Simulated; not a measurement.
# The (001) face of TaRu (slab Ta3Ru4): surface electronic structure, part 4 of 4

How far below the vacuum do the levels of the (001) face of TaRu (slab Ta3Ru4) lie, and where along the normal do they sit?

DFT, r2SCAN, plane-wave PAW, default files, scalar-relativistic (the session's first sound run).

So far, work function, upper face (eV): step 3 (relaxation, r2SCAN) 4.23; step 4 (bands by layer, r2SCAN) 4.26; step 5 (with spin–orbit coupling, r2SCAN spin-orbit) 4.25.

## 7. With LDA

This step: DFT, LDA, plane-wave PAW, default files, scalar-relativistic.

System of this step: Ta3Ru4. The cell holds 7 atoms: 4 Ru and 3 Ta. Cell: a = 3.053 Å, b = 3.053 Å, c = 24.167 Å, α = 90.0°, β = 90.0°, γ = 90.0°. It derives from TaRu. How the cell was made: not stoichiometric; both faces alike. Regions: L1, 1 atom (1 Ru); L2, 1 atom (1 Ta); L3, 1 atom (1 Ru); mid, 1 atom (1 Ta); rest, 3 atoms (2 Ru and 1 Ta). Vacuum lies along c.

The run is repeated with LDA on the same cell, to see how much the levels hang on the functional.

Contents of input.yaml:

```yaml
crystal:
  lattice:
    - [3.053, 0.0, 0.0]
    - [0.0, 3.053, 0.0]
    - [0.0, 0.0, 24.167]
  atoms:
    - { symbol: Ru, position: [1.0, 1.0, 0.6958291358] }
    - { symbol: Ta, position: [0.5, 0.5, 0.6402368503] }
    - { symbol: Ru, position: [1.0, 1.0, 0.570116274] }
    - { symbol: Ta, position: [0.5, 0.5, 0.5] }
    - { symbol: Ru, position: [1.0, 1.0, 0.429883726] }
    - { symbol: Ta, position: [0.5, 0.5, 0.3597631497] }
    - { symbol: Ru, position: [1.0, 1.0, 0.3041708642] }
kpoints:
  mp_grid: { grid: [12, 12, 1] }
scf:
  occupations: { method: fermi_dirac, width: 0.05 }
  n_extra_bands: 8
hamiltonian:
  xc: lda
  pseudopotentials: { kind: paw }
output:
  forces: true
  write_potential: true
  volumetric_format: []
  eigenstates:
    kpoints:
      - [0.5, 0.5, 0.0]
      - [0.475, 0.475, 0.0]
      - [0.45, 0.45, 0.0]
      - [0.425, 0.425, 0.0]
      - [0.4, 0.4, 0.0]
      - [0.375, 0.375, 0.0]
      # [... 40 more points ...]
      - [0.5, 0.42857143, 0.0]
      - [0.5, 0.46428571, 0.0]
    e_range: [-8.0, 4.0]
    unfold:
      supercell_matrix: [[1, 0, 0], [0, 1, 0], [0, 0, 1]]
      layers:
        axis: 3
        edges: [0.138656, 0.394824, 0.409347, 0.590653, 0.605176, 0.861344]
```

The run is started by

```bash
dft run input.yaml --threads 4 --pin off --max-ram 12288MiB --backend cpu --events-out ev --progress --plain --runs-dir out
```

Numbers of over 12 decimals in the logs are rounded to 6 here.

Output:

```text
[...]
Crystal: 7 atoms, lattice volume = 225.256 Å³
Basis set: ecut = 420 eV, 4377 PW (Γ)
Bands: 60, of which v1, the nominal top of the filled ones, is band 52 counted from 1 (51 counted from 0)
Symmetry: 16 space group operations
[...]
k-points: 28 of 144
[...]
SCF iter   1: F=—  HF=-52079.857475 eV  |F-HF|=—  |Δ(HF+E_count)|=         —  Δρ=1.25e-2  dr2=1.68e0  ethr=1.77e-3  ⟨swp⟩=8.9  Hψ=7862  notcnv=0
[...]
SCF iter  10: F=-52079.761997 eV  HF=-52079.761997 eV  |F-HF|=6.61e-9  |Δ(HF+E_count)|=   2.06e-7  Δρ=2.16e-6  dr2=1.88e-8  ethr=9.71e-11  ⟨swp⟩=15.5  Hψ=14411  notcnv=0
SCF 1 converged in 10 iterations: F = -52079.761997 eV  dr2 = 1.88e-8
[...]
SCF converged after 10 iterations
Free energy (F): -52079.761997 eV
[...]
Internal energy: -52079.691225 eV  (E = F + TS)
E sigma→0 (E₀):  -52079.726611 eV
Entropy (-TS):   -0.070772 eV (-10.110 meV/atom)
Fermi energy:    7.788986 eV
[...]
--- Forces (eV/Å), atoms counted from 1 ---
  atom   1  Ru     0.00000000     0.00000000    -0.41721401
  atom   2  Ta     0.00000000     0.00000000    -0.05082802
  atom   3  Ru     0.00000000     0.00000000     0.03577902
  atom   4  Ta     0.00000000    -0.00000000     0.00000000
  atom   5  Ru     0.00000000     0.00000000    -0.03577902
  atom   6  Ta     0.00000000     0.00000000     0.05082802
  atom   7  Ru     0.00000000     0.00000000     0.41721401
  max |Σ_I F_I| component: 1.10e-29 eV/Å
--- Band table (eV; the first three rows and the last of 28) ---
  k-point 0: bands = [... 48 lower, 6.5728, 6.6156, 6.9364, 7.1565, 7.3664, 7.4279, 8.1857, 8.6109, ... 4 higher]
  k-point 1: bands = [... 48 lower, 6.6226, 6.8720, 6.9042, 6.9499, 7.5317, 7.6652, 8.2575, 8.4301, ... 4 higher]
  k-point 2: bands = [... 48 lower, 6.5154, 6.7471, 6.8299, 7.4630, 7.6593, 8.0894, 8.3007, 8.4831, ... 4 higher]
  k-point 27: bands = [... 48 lower, 8.0978, 8.1166, 8.1410, 8.3683, 8.6108, 8.6108, 8.7680, 9.7122, ... 4 higher]
```

Run time: 12 s. Hardware: 4 threads of Arm Neoverse V2, shared host; peak memory 0.77 GiB; 48 s of CPU time.

This step gave:

* free energy: -52079.7620 eV
* energy at zero smearing: -52079.7266 eV
* smearing term TS: 0.07077 eV
* Fermi energy: 7.789 eV
* work function, upper face: 4.725 eV
* work function, lower face: 4.725 eV

A(k,E), total over k along the path and E. Zero: Fermi level.

Values in eV⁻¹, 12 rows by 16 columns, each cell a mean:
```
 1.9  3.2  4.6  5.3  4.9  3.5  3.9  2.8  2.6  3.6  3.2  3.6  5.7  4.1  3.7  2.0
 7.0  3.7  2.0  2.1  3.1  3.3  2.9  3.4  4.1  2.9  3.0  4.8  4.8  5.8  4.7  6.7
 3.4  4.2  1.4  1.1  1.5  2.9  3.3  3.1  2.6  2.4  3.4  2.4  2.6  1.7  2.7  3.5
 0.7  2.1  4.2  3.1  4.0  6.9  8.3  7.4  4.6  3.9  3.7  3.8  3.6  3.1  3.1  0.8
 2.4  2.8  2.0  3.1  4.8  4.3  5.5  5.4  5.7  6.5  5.5  4.2  3.3  3.5  2.7  2.4
 4.3  5.6  7.3  4.7  4.7  3.8  1.6  2.6  5.3  5.6  4.5  4.8  3.6  4.5  4.1  4.2
 4.7  4.7  7.2 10.0  4.5  1.8  1.4  1.7  1.9  2.6  4.9  5.9  7.6  6.4  5.3  4.7
 4.6  4.4  3.9  3.9  4.1  3.5  3.6  3.4  3.3  3.6  2.7  1.9  2.1  3.2  4.7  4.7
 2.7  3.1  2.6  2.1  3.4  3.6  2.1  2.8  3.8  2.7  2.3  2.7  4.3  5.1  3.5  2.7
 2.3  1.5  1.0  1.4  1.1  2.5  4.0  3.3  1.6  2.3  3.6  3.3  1.6  0.3  1.3  2.3
 0.1  0.1  0.1  0.5  1.3  0.7  0.4  0.4  1.2  1.4  0.3  0.2  0.1  0.1  0.1  0.1
 0.1  0.0  0.0  0.1  0.8  1.1  1.2  1.1  1.1  0.2  0.1  0.1  0.1  0.0  0.0  0.1
```
Columns: k along the path (Å⁻¹) from 0 to 3.51; rows upwards: E (eV) from -7.7 to 1.61.

Peaks of A(k,E) at the labelled points: for each region the eleven nearest the zero at most, each over 6 % of that point's highest, and the highest may be left out; weight and spread sum the levels within three half widths or 0.3 eV, so near peaks share levels. Peaks of the spectral function, the first 40 of 87 rows:

```
point  weight on  E (eV)  A (1/eV)  weight near the peak  rms spread of levels (eV)
    M      total   -3.02     9.379                     5                       0.18
    M      total   -2.74     8.853                     4                      0.132
    M      total   -1.66     8.148                     2                          0
    M      total   -0.24     8.647                     3                      0.125
    M      total    0.04      5.68                     5                      0.247
    M      total    0.32     12.39                     5                      0.174
    M      total    0.58      6.27                     6                      0.221
    M      total    0.82      9.64                     4                      0.143
    M        top   -3.02     3.779                 2.032                      0.177
    M        top   -2.74     3.762                 1.683                      0.132
    M        top   -1.66     2.052                   0.5                          0
    M        top   -0.24     2.037                 0.725                      0.127
    M        top    0.04     1.362                 0.736                      0.138
    M        top    0.36     2.282                 0.815                      0.112
    M        top    0.58     1.997                 1.812                      0.202
    M        top    0.82     4.263                 1.403                      0.113
    M     middle   -3.02     1.574                 0.832                      0.187
    M     middle   -2.76      1.16                 0.546                      0.131
    M     middle   -1.66     3.382                 0.835                          0
    M     middle   -0.24     4.057                 1.348                      0.122
    M     middle    0.04     2.549                 3.229                      0.246
    M     middle    0.32     7.895                 2.614                      0.141
    M     middle    0.56     2.012                 2.212                       0.09
    M     middle    0.98     3.179                 0.752                      0.014
    Γ      total   -3.68     4.386                     1                          0
    Γ      total   -2.22     8.969                     4                      0.125
    Γ      total   -1.98     9.238                     4                      0.125
    Γ      total   -1.22     19.82                     6                      0.079
    Γ      total   -0.86     5.844                     2                       0.11
    Γ      total   -0.64     5.792                     4                      0.193
    Γ      total    -0.4     7.821                     3                      0.116
    Γ      total     0.4      4.49                     1                          0
    Γ      total    0.88      6.54                     2                      0.045
    Γ      total    1.32     8.535                     2                          0
    Γ      total    1.64     4.608                     1                          0
    Γ        top   -3.68       0.8                 0.165                          0
    Γ        top   -2.22      0.63                 0.282                      0.123
    Γ        top   -1.98     0.888                 0.282                      0.123
    Γ        top   -1.22     8.416                 2.447                       0.07
    Γ        top   -0.86     1.767                 0.467                      0.107
```

The planar mean, electrostatic potential oscillates, so the rows of the table below give means over windows of 1.64 Å about each position, cut where the curve ends. Its maxima inside the range that stand out by 2 % of the span (Å: eV): 8.1: -13.1, 9.5: -7.21, 11.2: -7.02, 13.0: -7.02, 14.6: -7.21, 16.1: -13.1. Its minima: 7.5: -19.1, 8.7: -16.9, 10.4: -18.8, 12.1: -16.6, 13.7: -18.8, 15.5: -16.9, 16.7: -19.1.

From the Fermi level. The planar mean, electrostatic potential by z; means over each step:

```
z (Å)  planar mean, electrostatic potential (eV)
 0.82                                       4.73
 2.46                                       4.72
 4.10                                       4.70
 5.74                                       3.25
 7.38                                      -13.8
 9.02                                      -12.5
10.66                                      -13.1
12.30                                      -12.0
13.94                                      -13.2
15.58                                      -14.0
17.22                                      -9.85
18.86                                       4.22
20.50                                       4.71
22.14                                       4.72
23.78                                       4.73
```

Levels are drawn here with a half width of 0.08 eV, so heights of A(k,E) don't compare between steps with other widths.

The two runs compared:

```
                      quantity  this run  base run  difference
work function, upper face (eV)     4.725    4.2551       0.470
work function, lower face (eV)     4.725    4.2551       0.470
```

One result that differs is the work function, upper face, 4.72 eV against 4.26 eV.

## 8. Maps in the surface zone

This step: DFT, r2SCAN, plane-wave PAW, default files, scalar-relativistic.

Analysers record intensity over the zone at fixed energy, so the same weights are taken on a square grid of wave vectors.

input.yaml, the sections that differ from step 7:

```yaml
hamiltonian:
  xc: r2scan
  pseudopotentials: { kind: paw }
output:
  forces: true
  write_potential: true
  volumetric_format: []
  eigenstates:
    kpoints:
      - [0.3799915, 0.3799915, 0.0]
      - [0.4419924, 0.3799915, 0.0]
      - [-0.4960068, 0.3799915, 0.0]
      - [-0.4340059, 0.3799915, 0.0]
      - [-0.3720051, 0.3799915, 0.0]
      - [-0.3100042, 0.3799915, 0.0]
      # [... 58 more points ...]
      - [0.0, -0.0620008, 0.0]
      - [0.0, 0.0, 0.0]
    e_range: [-3.0, 1.5]
    unfold:
      supercell_matrix: [[1, 0, 0], [0, 1, 0], [0, 0, 1]]
      layers:
        axis: 3
        edges: [0.138656, 0.394824, 0.409347, 0.590653, 0.605176, 0.861344]
# crystal, kpoints, scf: as in step 7
```

Output:

```text
[...]
Crystal: 7 atoms, lattice volume = 225.256 Å³
Basis set: ecut = 500 eV, 5777 PW (Γ), exchange–correlation on 96×96×720 points (64 copies of the dense FFT grid, shifted against one another)
Bands: 60, of which v1, the nominal top of the filled ones, is band 52 counted from 1 (51 counted from 0)
Symmetry: 16 space group operations
[...]
k-points: 28 of 144
[...]
SCF iter   1: F=—  HF=-53395.427847 eV  |F-HF|=—  |Δ(HF+E_count)|=         —  Δρ=1.14e-2  dr2=1.87e0  dr2_τ=1.55e-1  ethr=1.77e-3  ⟨swp⟩=8.8  Hψ=7776  notcnv=0
[...]
SCF iter   9: F=-53395.468132 eV  HF=-53395.468132 eV  |F-HF|=6.45e-8  |Δ(HF+E_count)|=   8.10e-8  Δρ=3.45e-6  dr2=9.78e-8  dr2_τ=3.96e-9  ethr=9.71e-11  ⟨swp⟩=16.1  Hψ=15460  notcnv=0
SCF 1 converged in 9 iterations: F = -53395.468132 eV  dr2 = 9.78e-8
[...]
SCF converged after 9 iterations
Free energy (F): -53395.468132 eV
[...]
Internal energy: -53395.401832 eV  (E = F + TS)
E sigma→0 (E₀):  -53395.434982 eV
Entropy (-TS):   -0.066300 eV (-9.471 meV/atom)
Fermi energy:    8.180815 eV
[...]
--- Forces (eV/Å), atoms counted from 1 ---
  atom   1  Ru     0.00000000     0.00000000     0.04411426
  atom   2  Ta     0.00000000     0.00000000    -0.06794984
  atom   3  Ru     0.00000000     0.00000000     0.12945553
  atom   4  Ta     0.00000000     0.00000000     0.00000000
  atom   5  Ru     0.00000000     0.00000000    -0.12945553
  atom   6  Ta     0.00000000     0.00000000     0.06794984
  atom   7  Ru     0.00000000     0.00000000    -0.04411426
  max |Σ_I F_I| component: 3.47e-17 eV/Å
--- Band table (eV; the first three rows and the last of 28) ---
  k-point 0: bands = [... 48 lower, 6.7512, 6.9776, 7.1365, 7.3401, 7.7923, 7.8575, 8.6767, 9.1282, ... 4 higher]
  k-point 1: bands = [... 48 lower, 6.8156, 7.0504, 7.0902, 7.3010, 7.9436, 8.0753, 8.7150, 8.8819, ... 4 higher]
  k-point 2: bands = [... 48 lower, 6.6953, 6.9138, 7.0029, 7.8333, 8.0732, 8.5132, 8.7128, 8.9402, ... 4 higher]
  k-point 27: bands = [... 48 lower, 8.5691, 8.5706, 8.5894, 8.8041, 9.0849, 9.0850, 9.2489, 10.0624, ... 4 higher]
```

Wall time 27 s (4 threads); peak memory 1.2 GiB; 1.8 min of CPU time.

This step gave:

| Property | Result |
| --- | --- |
| free energy | -53395.4681 eV |
| energy at zero smearing | -53395.4350 eV |
| smearing term TS | 0.06630 eV |
| Fermi energy | 8.181 eV |
| work function, upper face | 4.255 eV |
| work function, lower face | 4.255 eV |

A(k, E = +0.00 eV), top over kx and ky. Zero: Fermi level; centre [0, 0, 0]; axes [1, 0, 0], [0, 1, 0].

Values in eV⁻¹, 12 rows by 16 columns, each cell a mean:
```
0.95 1.03 1.25 0.86 0.94 0.82 0.72 0.71 0.71 0.72 0.82 0.94 0.86 1.25 1.03 0.95
1.01 1.10 1.32 0.97 1.07 1.22 0.81 0.67 0.67 0.81 1.22 1.07 0.97 1.32 1.10 1.01
0.92 1.06 1.32 0.82 0.79 0.67 0.65 0.63 0.63 0.65 0.67 0.79 0.82 1.32 1.06 0.92
0.77 1.17 1.24 0.55 0.48 0.55 0.50 0.48 0.48 0.50 0.55 0.48 0.55 1.24 1.17 0.77
0.67 1.05 0.94 0.59 0.54 0.65 0.83 0.92 0.92 0.83 0.65 0.54 0.59 0.94 1.05 0.67
0.61 0.73 0.86 0.50 0.47 0.65 1.10 0.93 0.93 1.10 0.65 0.47 0.50 0.86 0.73 0.61
0.61 0.73 0.86 0.50 0.47 0.65 1.10 0.93 0.93 1.10 0.65 0.47 0.50 0.86 0.73 0.61
0.67 1.05 0.94 0.59 0.54 0.65 0.83 0.92 0.92 0.83 0.65 0.54 0.59 0.94 1.05 0.67
0.77 1.17 1.24 0.55 0.48 0.55 0.50 0.48 0.48 0.50 0.55 0.48 0.55 1.24 1.17 0.77
0.92 1.06 1.32 0.82 0.79 0.67 0.65 0.63 0.63 0.65 0.67 0.79 0.82 1.32 1.06 0.92
1.01 1.10 1.32 0.97 1.07 1.22 0.81 0.67 0.67 0.81 1.22 1.07 0.97 1.32 1.10 1.01
0.95 1.03 1.25 0.86 0.94 0.82 0.72 0.71 0.71 0.72 0.82 0.94 0.86 1.25 1.03 0.95
```
Columns: kx (Å⁻¹) from -1.28 to 1.28; rows upwards: ky (Å⁻¹) from -1.28 to 1.28.

A(k, E = -0.50 eV), top over kx and ky. Zero: Fermi level; centre [0, 0, 0]; axes [1, 0, 0], [0, 1, 0].

Ten even steps from '_' (0.13 eV⁻¹) to '@' (2.44 eV⁻¹):
```
@@****##%%==..______..______..==%%##****@@
**__::__##__..------::------..__##__::__**
**::--::##______..........______##::--::**
##__::__##__..++++--::--++++..__##__::__##
%%########::__________________::########%%
==______::______________________::______==
....__..__________________________..__....
__--__++__________________________++__--__
__--..++__________......__________++..--__
__--..--________....::....________--..--__
..::..::________..::++::..________::..::..
__--..--________....::....________--..--__
__--..++__________......__________++..--__
__--__++__________________________++__--__
....__..__________________________..__....
==______::______________________::______==
%%########::__________________::########%%
##__::__##__..++++--::--++++..__##__::__##
**::--::##______..........______##::--::**
**__::__##__..------::------..__##__::__**
@@****##%%==..______..______..==%%##****@@
```
Columns: kx (Å⁻¹) from -1.28 to 1.28; rows upwards: ky (Å⁻¹) from -1.28 to 1.28.

Levels are drawn here with a half width of 0.15 eV, so heights of A(k,E) don't compare between steps with other widths.

In the map at +0.00 eV the intensity peaks 1.26 Å⁻¹ from the map's centre (the map runs past the first zone), and 73 % of the points pass 30 % of that peak; the grid step of 0.13 Å⁻¹ is coarse against sharp contours.

## 9. Outcome

```yaml
work_function: 4.26 eV
states_held_at_the_top: -0.32 eV at Γ (49 % on each face); -0.39 eV at Γ (46 % on each face); 0.39 eV at M (47 % on each face); 0.90 eV at M (50 % on each face)
ru_4d_centre_of_the_filled_part_above_minus_10_ev_from_the_plotted_curve_layer_3: -3.39 eV
ru_4d_centre_of_the_filled_part_above_minus_10_ev_from_the_plotted_curve_layer_1: -2.66 eV
ta_5d_centre_of_the_filled_part_above_minus_10_ev_from_the_plotted_curve_middle: -3.30 eV
```

**Reading.** The Fermi level of the (001) face of TaRu (slab Ta3Ru4) lies 4.26 eV below the vacuum. 7 levels of weight over 0.3 between −3.0 and 1.5 eV at the labelled points keep to the outer layers (over 36 % in the top region, under 6 % in the middle), as surface states do (in so thin a slab a quantum-well level with a node in the middle can look the same); of these the nearest to the zero is at -0.32 eV (Γ). At 21.2 eV the valence spectrum has its highest listed peaks within 10.2 eV at 0.2 eV (Ru 4d), 1.6 eV (Ru 4d) and 3.7 eV (Ru 4d). At 1486.7 eV the valence spectrum has its highest listed peaks within 10.2 eV at 0.2 eV (Ru 4d), 1.6 eV (Ru 4d) and 3.7 eV (Ru 4d). The shell named is the one with most of the intensity, cross sections included, not always the one with most states there. In the main run, from 1486.7 eV towards hard X-rays the Ta 6s share grows by 8 points, as its cross section falls more slowly with photon energy than those of the shells it gains on. With spin-orbit coupling on, the work function stays within 0.02 eV. With LDA, the work function moves from 4.26 to 4.72 eV. Small or evenly spaced maxima in the DOS and spectra can be ripples of the k-mesh or the slab's few quantum-well levels. The slab's own atoms span 9.5 Å, so bulk bands appear as a few quantum-well levels, and states of the two faces can mix.

[Logs are printed without paths, hosts, clocks, repeated set-up lines and the standing remarks that a program may print on its own settings, such as how far it seeks lower states.]

[Hosts, paths, dates, database ids (printed as entryN), source tags and the programs' standing remarks are cut or masked in the printed files.]

[Maps of the electrostatic potential energy from the program leave out the sawtooth potential of an applied field or a dipole correction, so their vacuum need not be flat; work functions include it.]
